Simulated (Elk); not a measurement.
An input for Elk 11.2.3 (patched build) (SrTe (Fm-3m)):

```
tasks
  185
  186
  187

xctype
  20

rgkmax
  8.5

gmaxvr
  18.0

lmaxapw
  10

lmaxo
  8

nxlo
  2

lorbcnd
  .true.

autolinengy
  .true.

tshift
  .false.

ngridk
  4 4 4

vkloff
  0.05 0.15 0.25

nempty
  10

swidth
  0.00551

scissor
  0.02254

gmaxrf
  2.5

wplot
  242 100 0
  0.0 0.4450

optcomp
  1 1
  2 2
  3 3

nvbse
  3

ncbse
  3

sppath
  './'

avec
  0.0000000000 6.3416096560 6.3416096560
  6.3416096560 -0.0000000000 6.3416096560
  6.3416096560 6.3416096560 0.0000000000

atoms
  2
  'Sr.in'
  1
  0.0000000000 0.0000000000 0.0000000000
  'Te.in'
  1
  0.5000000000 0.5000000000 0.5000000000
```

```sh
OMP_NUM_THREADS=4 elk > log
```

Q: Estimate wall time and host memory on 4 threads of Arm Neoverse V2, shared host.

It took 48 s; on shared hardware allow 24 s to 96 s. Peak host memory was 0.22 GiB.

The matrix is small, so building the kernel's matrix elements and any screening outweighs its diagonalisation.

[Paths, hosts, dates, memory and timing lines, banners, echoed tables and standing remarks are left out of the program output.]

[Logs are printed without paths, hosts, clocks, repeated set-up lines and the standing remarks that a program may print on its own settings, such as how far it seeks lower states.]

[Runs of the session that timed out or met a known fault of the program may be left out.]

[Hosts, paths, dates, database ids (printed as entryN), source tags and the programs' standing remarks are cut or masked in the printed files.]
